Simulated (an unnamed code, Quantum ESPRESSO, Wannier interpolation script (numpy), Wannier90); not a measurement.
# Fe4N: Hall response at cheaper and tighter settings

Aim: repeat the whole chain for Fe4N with tighter settings, and see what each step buys.

Method: PBE, plane waves, spinors with spin–orbit coupling; Wannier interpolation on the unnamed code's states.

### Step 1. Set-up

The structure is cubic, space group Pm-3m (No. 221). Conventional cell: a = 3.674 Å, b = 3.674 Å, c = 3.674 Å, α = 90.00°, β = 90.00°, γ = 90.00°. Nearest to Fe lie 2 N at 1.84 Å. Nearest to Fe lie 12 Fe at 2.60 Å. Nearest to N lie 6 Fe at 1.84 Å. Farther neighbours and most contacts between anions are not listed.

The cell is taken from the Materials Project. The cell comes from a database of computed structures and need not be a phase that has been made.

### Step 2. Self-consistent run, the unnamed code

Without spin–orbit coupling the anomalous Hall conductivity of a collinear magnet vanishes, so the run uses two-component states. It also sets the energy scale for the windows of the Wannier step. With the coupling on, the direction of the moments lowers the symmetry and decides which components may be finite. A path through the zone is solved too, as a test for the model.

Starting order: parallel moments, majority spin along (0.00, 0.00, 1.00).

input.yaml

```yaml
crystal:
  lattice:
    - [3.673673, 0.0, 0.0]
    - [0.0, 3.673673, 0.0]
    - [0.0, 0.0, 3.673673]
  atoms:
    - { symbol: Fe, position: [0.0, 0.5, 0.5], spin: 2.8, spin_axis: [0.0, 0.0, 1.0] }
    - { symbol: Fe, position: [0.5, 0.5, 0.0], spin: 2.8, spin_axis: [0.0, 0.0, 1.0] }
    - { symbol: Fe, position: [0.5, 0.0, 0.5], spin: 2.8, spin_axis: [0.0, 0.0, 1.0] }
    - { symbol: Fe, position: [0.0, 0.0, 0.0], spin: 2.8, spin_axis: [0.0, 0.0, 1.0] }
    - { symbol: "N", position: [0.5, 0.5, 0.5] }
kpoints:
  mp_grid: { grid: [5, 5, 5] }
  band_path:
    path:
      - [0.0, 0.0, 0.0]
      - [0.0, 0.5, 0.0]
      - [0.5, 0.5, 0.0]
      - [0.0, 0.0, 0.0]
      - [0.5, 0.5, 0.5]
      - [0.0, 0.5, 0.0]
    npoints: 15
scf:
  occupations: { method: fermi_dirac, width: 0.05 }
  n_extra_bands: 45
  max_iter: 120
hamiltonian:
  xc: pbe
  pseudopotentials: { kind: nc_fr }
magnetization:
  noncollinear: true
  spin_orbit: true
basis:
  ecutwfc: 860.0
output:
  write_bands: true
  eigenvalues: true
checkpoint:
  write: ck
```

Command:

```sh
dft run input.yaml --threads 16 --pin off --max-ram 30720MiB --backend cpu --events-out ev --progress --plain --runs-dir out
```

Numbers of over 12 decimals in the logs are rounded to 6 here.

The log of the run:

```text
Warning: basis.ecutwfc = 860 eV is below the records' recommended 1224.512381 eV, and the density's cutoff is lower with it unless basis.ecutrho_ratio is high enough to keep the records' density cutoff: compare with a run at a higher cutoff
scf.n_extra_bands = 45 over 69 filled bands (N_el = 69.0): the run solves 114 bands
Engine: dft, aarch64-unknown-linux-gnu
Pseudopotentials: kind: nc_fr
[...]
k-point 0: bands = [... 65 lower, 18.4342, 18.4981, 18.5181, 18.5484, 19.2432, 19.2455, 20.8463, 20.8574, ... 41 higher]
  k-point 1: bands = [... 65 lower, 18.3830, 18.4405, 18.7250, 18.7768, 19.2825, 19.3422, 20.5443, 20.5743, ... 41 higher]
  k-point 2: bands = [... 65 lower, 18.4410, 18.4867, 18.9286, 19.1270, 19.1817, 19.2346, 19.6474, 19.7032, ... 41 higher]
  k-point 17: bands = [... 65 lower, 18.3865, 18.4035, 18.6497, 18.9060, 18.9202, 19.5009, 19.5077, 20.3692, ... 41 higher]
[key lines of the parts left out:]
SCF converged after 20 iterations
Magnetization: |M| = 9.0693 μB,  M = (-0.0000, +0.0000, +9.0693) μB
Free energy (F): -13918.478498 eV
Fermi energy:    19.148034 eV
```

Wall time 31 s (16 threads of Arm Neoverse V2, shared host); peak memory 3.5 GiB; 7 min of CPU time.

This step gave:

```
Fermi energy  : 19.15 eV
magnetization : 9.069 μB
```

The run ends ferromagnetic, in the typed pattern.

The cutoff lies under the one recommended for these potentials, to save time; total energies need not be converged at it.

### Step 3. Overlaps and projections

Hall sums need up to millions of k-points, far too many to solve directly. Wannier functions carry the Hamiltonian from a coarse mesh to any point. States in the frozen window are kept exactly on the mesh, and the wide outer window gives the s and p orbitals states to project on.

Trial orbitals: Fe 4s, Fe 4p, Fe 3d, N 2s and N 2p (80 spinor functions). The windows are counted from the Fermi energy of the run before: outer to 48.0 eV above it, frozen to 2.0 eV.

input.yaml, the sections that differ from step 2:

```yaml
kpoints:
  mp_grid: { grid: [5, 5, 5] }
checkpoint:
  read: ck
  post_process_only: true
output:
  wannier:
    kmesh: [3, 3, 3]
    projections:
      - { species: Fe, l: s, shell: 4 }
      - { species: Fe, l: p, shell: 4 }
      - { species: Fe, l: d, shell: 3 }
      - { species: "N", l: s, shell: 2 }
      - { species: "N", l: p, shell: 2 }
    seedname: w
    disentanglement: { window: [0.56, 67.15], frozen_window: [0.56, 21.15] }
# crystal, scf, hamiltonian, magnetization, basis: as in step 2
```

The log of the run:

```text
[...]
Fe: the file doesn't list 4p, so it is added from the neutral free atom
[...]
Crystal: 5 atoms, lattice volume = 49.579 Å³
Basis set: ecut = 860 eV, 2897 PW (Γ)
Bands: 114, of which v1, the nominal top of the filled ones, is band 69 counted from 1 (68 counted from 0)
Symmetry: 8 space group operations + 8 with time reversal
[...]
k-points: 18 of 125 (time reversal used)
[...]
--- Band table (eV; the first three rows and the last of 18) ---
  k-point 0: bands = [... 65 lower, 18.4342, 18.4981, 18.5181, 18.5484, 19.2432, 19.2455, 20.8463, 20.8574, ... 41 higher]
  k-point 1: bands = [... 65 lower, 18.3830, 18.4405, 18.7250, 18.7768, 19.2825, 19.3422, 20.5443, 20.5743, ... 41 higher]
  k-point 2: bands = [... 65 lower, 18.4410, 18.4867, 18.9286, 19.1270, 19.1817, 19.2346, 19.6474, 19.7032, ... 41 higher]
  k-point 17: bands = [... 65 lower, 18.3865, 18.4035, 18.6497, 18.9060, 18.9202, 19.5009, 19.5077, 20.3692, ... 41 higher]
[key lines of the parts left out:]
Magnetization: |M| = 9.0693 μB,  M = (-0.0000, +0.0000, +9.0693) μB
Free energy (F): -13918.478498 eV
Fermi energy:    19.148034 eV
```

Run time: 24 s. Hardware: 16 threads; peak memory 2.5 GiB; 4.8 min of CPU time.

The run warns that some states missed the solver's threshold; the test on the path below shows whether that reached the model.

The run wrote the overlaps, projections and energies for the next step.

### Step 4. Sums over the zone

The Berry curvature peaks sharply where spin–orbit coupling splits states near the Fermi energy, so the sum is repeated on finer meshes, and a temperature smooths the occupation step.

A script picks the subspace from the projections, lowers the spread by a short descent, and takes spin and orbital operators from the orthonormalised projections. Pairs of states closer than 0.02 eV are damped in the spin and orbital sums (the key broadening serves the optics alone). Meshes are rounded to multiples of the Wannier mesh, and the results are averaged over the point group, which imposes its zeros and equalities. The tops of the windows are set anew from the energies on the Wannier mesh. The key l_leaves_out drops the listed p shells from the orbital operator. Vectors are given as (σ_yz, σ_zx, σ_xy). The axis is that of the majority spin, which the programs print as a positive magnetization (up less down electrons); the magnetic moment of electrons points against their spin, so papers that count along it give the other sign.

berry.in

```
seed = w
model = projections
fermi_energy = 19.14803
temperature = 300
threads = 16
electrons = 37
moments = -0.000 -0.000 2.009  -0.000 0.000 2.009  -0.000 0.000 2.009  0.000 0.000 2.837  0.000 -0.000 0.829
meshes = 27 27 27  57 57 57  87 87 87
reduce_mesh = true
outer_window = 0.56 67.09
frozen_window = 0.56 21.15
subspace_iterations = 15
spread_steps = 150
start = atomic
l_leaves_out = 5 6 7 8  # p shells of the metals
broadening = 0.1
plane = -0.5 -0.5 -0.0  1 0 0  0 1 0
plane_points = 61
node_window = 0.2
node_mesh = 10
tight_binding_limit = true
bands_file = bands.tsv
path = 0 0 0  0 0.5 0  0.5 0.5 0  0 0 0  0.5 0.5 0.5  0 0.5 0
check_window = 1.5
```

Command:

```sh
python berry.py berry.in
```

The log of the run:

```text
Wannier interpolation of Berry-phase quantities

 bands 178, functions 80, k-points 27 (3 3 3), neighbours 6
 states in the outer window: 142 to 145; frozen: 45 to 47
 subspace: Omega_I = 41.3702 A^2 after 15 iterations; least singular value of the projections 7.70e-02; spread descent 150 steps; share on the trial orbitals 0.9864
 total spread 53.3176 A^2
   n      centre (A)                     spread (A^2)
   1   -0.0087    1.2341    1.8365     0.7938
   2    0.4722    1.8040    1.8132     0.8377
   3    2.4011    1.8562   -0.1431     0.7824
   4    1.8398    2.4691   -0.0123     0.8118
   5    2.4385    0.0270    1.8357     0.7924
   6    1.8061    0.4713    1.8382     0.8491
[...]
sums are averaged over 16 operations of the point group (8 with time reversal)
 Fermi level of the model for 37 electrons at 300 K: 19.1386 eV (-9 meV from the typed one)

 bands on the path within 1.5 eV of the Fermi level: miss against the run's own, r.m.s. 25.6 meV, largest 277 meV (2395 levels)
 model ready after 64 s

 anomalous Hall conductivity at the Fermi level (S/cm)
   mesh            T = 0: yz          zx          xy    |  T: yz          zx          xy       seconds   points summed
   27   27   27          0.0         0.0      -949.7  |         0.0         0.0     -1459.8      32.8     19683
   57   57   57          0.0         0.0     -1416.3  |         0.0         0.0     -1646.6      24.2     14850
   87   87   87          0.0         0.0     -1192.9  |         0.0         0.0     -1550.7      80.8     48600
 mesh 27 27 27: spin Hall z:xy x:yz y:zx      19.4    -106.1    -168.5; orbital    2080.8    2054.0    2141.4; Nernst   0.000   0.000   1.811
 mesh 57 57 57: spin Hall z:xy x:yz y:zx      15.2    -127.5    -143.1; orbital    2090.2    2042.4    2113.2; Nernst   0.000   0.000   3.091
 mesh 87 87 87: spin Hall z:xy x:yz y:zx       8.3    -117.3    -140.9; orbital    2108.1    2070.0    2129.4; Nernst   0.000   0.000   1.931
 without the off-diagonal position elements, mesh 57 57 57, at T:         0.0         0.0     -1651.7
 largest part removed by the averaging on the shifted mesh 27 27 27 (noise of model and mesh): ahc 253, shc 28, ohc 117

 at the Fermi level, T = 300 K: states below 37.000, density of states 6.926 /eV a cell
 anomalous Nernst conductivity yz zx xy (A/(m K)):     0.000     0.000     1.931
 plasma energies xx yy zz (eV):    4.342    4.342    4.372
 spin moment of the model (muB):    0.000    0.000    9.142
 orbital moment about the atoms (muB):   0.0000   0.0000   0.2609
 spin Hall conductivity ((hbar/e) S/cm); rows current, columns field
   x         0.0        0.0        0.0
             0.0        0.0     -117.3
             0.0      140.9        0.0
   y         0.0        0.0      117.3
             0.0        0.0        0.0
          -140.9        0.0        0.0
   z         0.0        8.3        0.0
            -8.3        0.0        0.0
             0.0        0.0        0.0
 orbital (atom-centred) Hall conductivity ((hbar/e) S/cm); rows current, columns field
   x         0.0        0.0        0.0
             0.0        0.0     2070.0
             0.0    -2129.4        0.0
   y         0.0        0.0    -2070.0
             0.0        0.0        0.0
          2129.4        0.0        0.0
   z         0.0     2108.1        0.0
         -2108.1        0.0        0.0
             0.0        0.0        0.0
[...]
curvature map on 61 x 61 points: largest |Omega| x y z (A^2)      168.1      135.5      121.3

 touching points of neighbouring bands within 0.2 eV: 40 found (42 s; the search isn't exhaustive)
    k (fractional)              lower band  E-EF (eV)  Chern number
   0.2212   0.0031  -0.0637       38       0.139 line or unresolved
  -0.2865  -0.0158   0.3159       38       0.023 line or unresolved
   0.3136   0.0032  -0.2801       38       0.008 line or unresolved
  -0.0050   0.3116  -0.2819       38       0.008 line or unresolved
   0.2578   0.4951   0.4850       38      -0.029 line or unresolved
  -0.3101  -0.3119  -0.0371       36      -0.061 line or unresolved
  -0.1716   0.1987   0.2136       36       0.055 line or unresolved
  -0.2983  -0.0006  -0.3633       36      -0.098 line or unresolved
  -0.1464  -0.4640   0.0024       38       0.141 line or unresolved
  -0.0003  -0.4817  -0.2582       36      -0.087 line or unresolved
  -0.4894  -0.0004  -0.2572       36      -0.085 line or unresolved
  -0.3830   0.2126  -0.3659       38       0.138 line or unresolved
  -0.0010  -0.2969  -0.3653       36      -0.098 line or unresolved
   0.2189  -0.3945  -0.3628       38       0.118 line or unresolved
   0.4981   0.2461   0.4866       38      -0.001 line or unresolved
  -0.1406   0.0376   0.1527       38       0.164 line or unresolved
   0.2394  -0.2483   0.2122       36       0.074 line or unresolved
  -0.2417   0.2458  -0.2138       36       0.074 line or unresolved
   0.2108   0.2825   0.2044       36       0.071 line or unresolved
  -0.0580   0.0952   0.1942       38       0.161 line or unresolved
  -0.2687  -0.2628   0.3865       38       0.071 line or unresolved
  -0.2850   0.2652   0.0026       38      -0.016 line or unresolved
   0.0912  -0.0351   0.1109       38       0.159 line or unresolved
   0.3121   0.3115   0.3216       36      -0.044 line or unresolved
  -0.3582  -0.3582   0.2041       38       0.176 line or unresolved
  -0.1901  -0.2583   0.2119       36       0.061 line or unresolved
  -0.4727  -0.1447  -0.0004       38       0.145 line or unresolved
   0.4908  -0.4945  -0.0803       37       0.137 line or unresolved
   0.2297  -0.2353  -0.1225       38       0.049 line or unresolved
   0.4068  -0.2783  -0.2745       38       0.008       +1
   0.0304  -0.0916   0.1472       38       0.151 line or unresolved
  -0.1687  -0.2837  -0.1004       37      -0.028 line or unresolved
  -0.3954  -0.3801  -0.0002       37       0.088 line or unresolved
  -0.2851  -0.4827  -0.4970       37      -0.093 line or unresolved
   0.2269   0.4989   0.2281       37       0.062       -1
  -0.3223   0.1349  -0.1433       38       0.103 line or unresolved
   0.1887  -0.0008   0.2756       37      -0.175       +1
   0.4993   0.2283   0.2274       37       0.063       -1
  -0.1893   0.0004  -0.2747       37      -0.174 line or unresolved
   0.0012   0.1932   0.2792       37      -0.163 line or unresolved

 done after 294 s
```

Run time: 4.9 min. Hardware: 16 threads; peak memory 0.95 GiB.

The model follows the run's bands within 1.5 eV of the Fermi energy to 26 meV r.m.s. and 277 meV at worst, inside the 50 and 400 meV that were set as limits.

On the meshes from coarse to fine the Hall conductivity along the spin axis at 300 K reads -1460, -1647 and -1551 S/cm. The last step changes it by about 6 %.

On the meshes from coarse to fine the spin Hall component z:xy at 300 K reads 19, 15 and 8 (hbar/e) S/cm. The value is small, and the last step changes it by about 7.

T = 300 K, mesh [87, 87, 87]. Anomalous Hall conductivity, xy against shift of the Fermi energy, zero at the neutral filling:

shift of the Fermi energy (eV), anomalous Hall conductivity, xy (S/cm) and a bar from the least value:
```
    -1.50       -643 #################
    -1.35       -837 ##############
    -1.20        -95 ##########################
    -1.05       -216 ########################
    -0.95       -501 ###################
    -0.80       -686 ################
    -0.65       -319 ######################
    -0.50       -141 #########################
    -0.35       -157 #########################
    -0.20      -1147 #########
    -0.05      -1456 ####
     0.00      -1551 ##
     0.05      -1704 
     0.20       -861 ##############
     0.35       -551 ###################
     0.50       -638 #################
     0.65       -778 ###############
     0.80       -685 ################
     0.95       -352 ######################
     1.05       -107 ##########################
     1.20       -446 ####################
     1.35       -697 ################
     1.50        151 ##############################
```

T = 300 K, mesh [87, 87, 87]. Table of spin Hall conductivity, z:xy by shift of the Fermi energy, zero at the neutral filling:

| shift of the Fermi energy (eV) | spin Hall conductivity, z:xy ((hbar/e) S/cm) |
| --- | --- |
| -1.50 | -230 |
| -1.35 | -295 |
| -1.20 | 21.8 |
| -1.05 | 237 |
| -0.95 | 451 |
| -0.80 | 66.8 |
| -0.65 | -94.9 |
| -0.50 | -55 |
| -0.35 | -3.7 |
| -0.20 | -244 |
| -0.05 | -83.1 |
| 0.00 | 8.3 |
| 0.05 | 9.6 |
| 0.20 | -197 |
| 0.35 | -152 |
| 0.50 | -103 |
| 0.65 | -67.1 |
| 0.80 | -232 |
| 0.95 | -122 |
| 1.05 | -3.5 |
| 1.20 | -55.1 |
| 1.35 | -125 |
| 1.50 | 195 |

### Step 5. SCF on spinors, the unnamed code

The chain is run anew with the cutoff, the self-consistent mesh, the Wannier mesh and the top of the frozen window raised together, so their effects aren't told apart.

Starting order: parallel moments, majority spin along (0.00, 0.00, 1.00).

input.yaml, the sections that differ from step 3:

```yaml
kpoints:
  mp_grid: { grid: [6, 6, 6] }
  band_path:
    path:
      - [0.0, 0.0, 0.0]
      - [0.0, 0.5, 0.0]
      - [0.5, 0.5, 0.0]
      - [0.0, 0.0, 0.0]
      - [0.5, 0.5, 0.5]
      - [0.0, 0.5, 0.0]
    npoints: 15
basis:
  ecutwfc: 980.0
output:
  write_bands: true
  eigenvalues: true
checkpoint:
  write: ck
# crystal, scf, hamiltonian, magnetization: as in step 3
```

Command:

```sh
dft run input.yaml --threads 16 --pin off --max-ram 30720MiB --backend cpu --events-out ev --progress --plain --runs-dir out
```

The log of the run:

```text
[...]
Crystal: 5 atoms, lattice volume = 49.579 Å³
Basis set: ecut = 980 eV, 3407 PW (Γ)
Bands: 114, of which v1, the nominal top of the filled ones, is band 69 counted from 1 (68 counted from 0)
Symmetry: 8 space group operations + 8 with time reversal
[...]
k-points: 40 of 216 (time reversal used)
[...]
k-point 0: bands = [... 65 lower, 18.4841, 18.5404, 18.5605, 18.5908, 19.2763, 19.2785, 20.9062, 20.9202, ... 41 higher]
  k-point 1: bands = [... 65 lower, 18.3764, 18.4663, 18.6709, 18.7225, 19.2921, 19.3774, 20.7421, 20.7515, ... 41 higher]
  k-point 2: bands = [... 65 lower, 18.4010, 18.4556, 18.9946, 19.0492, 19.0771, 19.2825, 19.9042, 19.9542, ... 41 higher]
  k-point 39: bands = [... 65 lower, 18.3736, 18.3760, 18.4764, 18.4877, 18.5186, 18.8534, 18.8580, 20.6103, ... 41 higher]
[key lines of the parts left out:]
SCF converged after 15 iterations
Magnetization: |M| = 9.2901 μB,  M = (-0.0000, -0.0000, +9.2901) μB
Free energy (F): -13922.382387 eV
Fermi energy:    19.103819 eV
```

It took 46 s on 16 threads; peak memory 4 GiB.

This step gave:

* Fermi energy: 19.10 eV
* magnetization: 9.290 μB

The run ends ferromagnetic, in the typed pattern.

Against the run before, the free energy moves by -781 meV an atom.

### Step 6. The Wannier set

The Wannier step is made anew for this run.

Trial orbitals: Fe 4s, Fe 4p, Fe 3d, N 2s and N 2p (80 spinor functions). The windows are counted from the Fermi energy of the run before: outer to 48.0 eV above it, frozen to 3.0 eV.

input.yaml, the sections that differ from step 5:

```yaml
kpoints:
  mp_grid: { grid: [6, 6, 6] }
checkpoint:
  read: ck
  post_process_only: true
output:
  wannier:
    kmesh: [4, 4, 4]
    projections:
      - { species: Fe, l: s, shell: 4 }
      - { species: Fe, l: p, shell: 4 }
      - { species: Fe, l: d, shell: 3 }
      - { species: "N", l: s, shell: 2 }
      - { species: "N", l: p, shell: 2 }
    seedname: w
    disentanglement:
      window: [0.55, 67.1]
      frozen_window: [0.55, 22.1]
      conv_tol: 1.0e-07
      mix: 1.0
    minimise: true
    conv_tol: 1.0e-05
    max_iter: 1500
    write_tb: true
    ahc: { kmesh: [12, 12, 12], sigma_tolerance_s_per_cm: 50.0 }
# crystal, scf, hamiltonian, magnetization, basis: as in step 5
```

The log of the run:

```text
[...]
Fe: the file doesn't list 4p, so it is added from the neutral free atom
[...]
Crystal: 5 atoms, lattice volume = 49.579 Å³
Basis set: ecut = 980 eV, 3407 PW (Γ)
Bands: 114, of which v1, the nominal top of the filled ones, is band 69 counted from 1 (68 counted from 0)
Symmetry: 8 space group operations + 8 with time reversal
[...]
k-points: 40 of 216 (time reversal used)
[...]
WARN: <dir> 4460 periodic images of 4268 elements of H(R) lie 4.88e-4 to 1.95e-3 Å beyond their element's nearest image, near the 9.77e-4 Å window within which an element is shared among its images; whether they share it moves the interpolated H(k) by 7.1e-2 eV (Frobenius norm, root mean square over the Brillouin zone); at the model's own mesh points H(k) does not change
[key lines of the parts left out:]
Magnetization: |M| = 9.2901 μB,  M = (-0.0000, +0.0000, +9.2901) μB
Free energy (F): -13922.382387 eV
Fermi energy:    19.103819 eV
```

The job ended after 3.2 min (16 threads; peak memory 5 GiB; 43 min of CPU time).

Numbers from this step:

```yaml
gauge_invariant_spread: 43.01 Å²
total_spread: 54.84 Å²
line_searches_of_the_spread: 75
subspace_iterations: 65
mean_miss_of_frozen_states_between_mesh_points: 0.002336 eV
```

The run warns that some states missed the solver's threshold; the test on the path below shows whether that reached the model.

(Part 1 of 3 ends here.)

[Logs and program files are shortened in this print: banners, set-up blocks, solver, clock and traceback lines can be left out without a mark of their own.]

[Logs are printed without paths, hosts, clocks, repeated set-up lines and the standing remarks that a program may print on its own settings, such as how far it seeks lower states.]

[Hosts, paths, dates, database ids (printed as entryN), source tags and the programs' standing remarks are cut or masked in the printed files.]

[Where a cell is said to come from a database of computed structures, the database is the Materials Project.]

[Lattice constants of own cells that a recipe calls measured were typed without a cited source.]

[This study's Quantum ESPRESSO runs used version 7.5.]
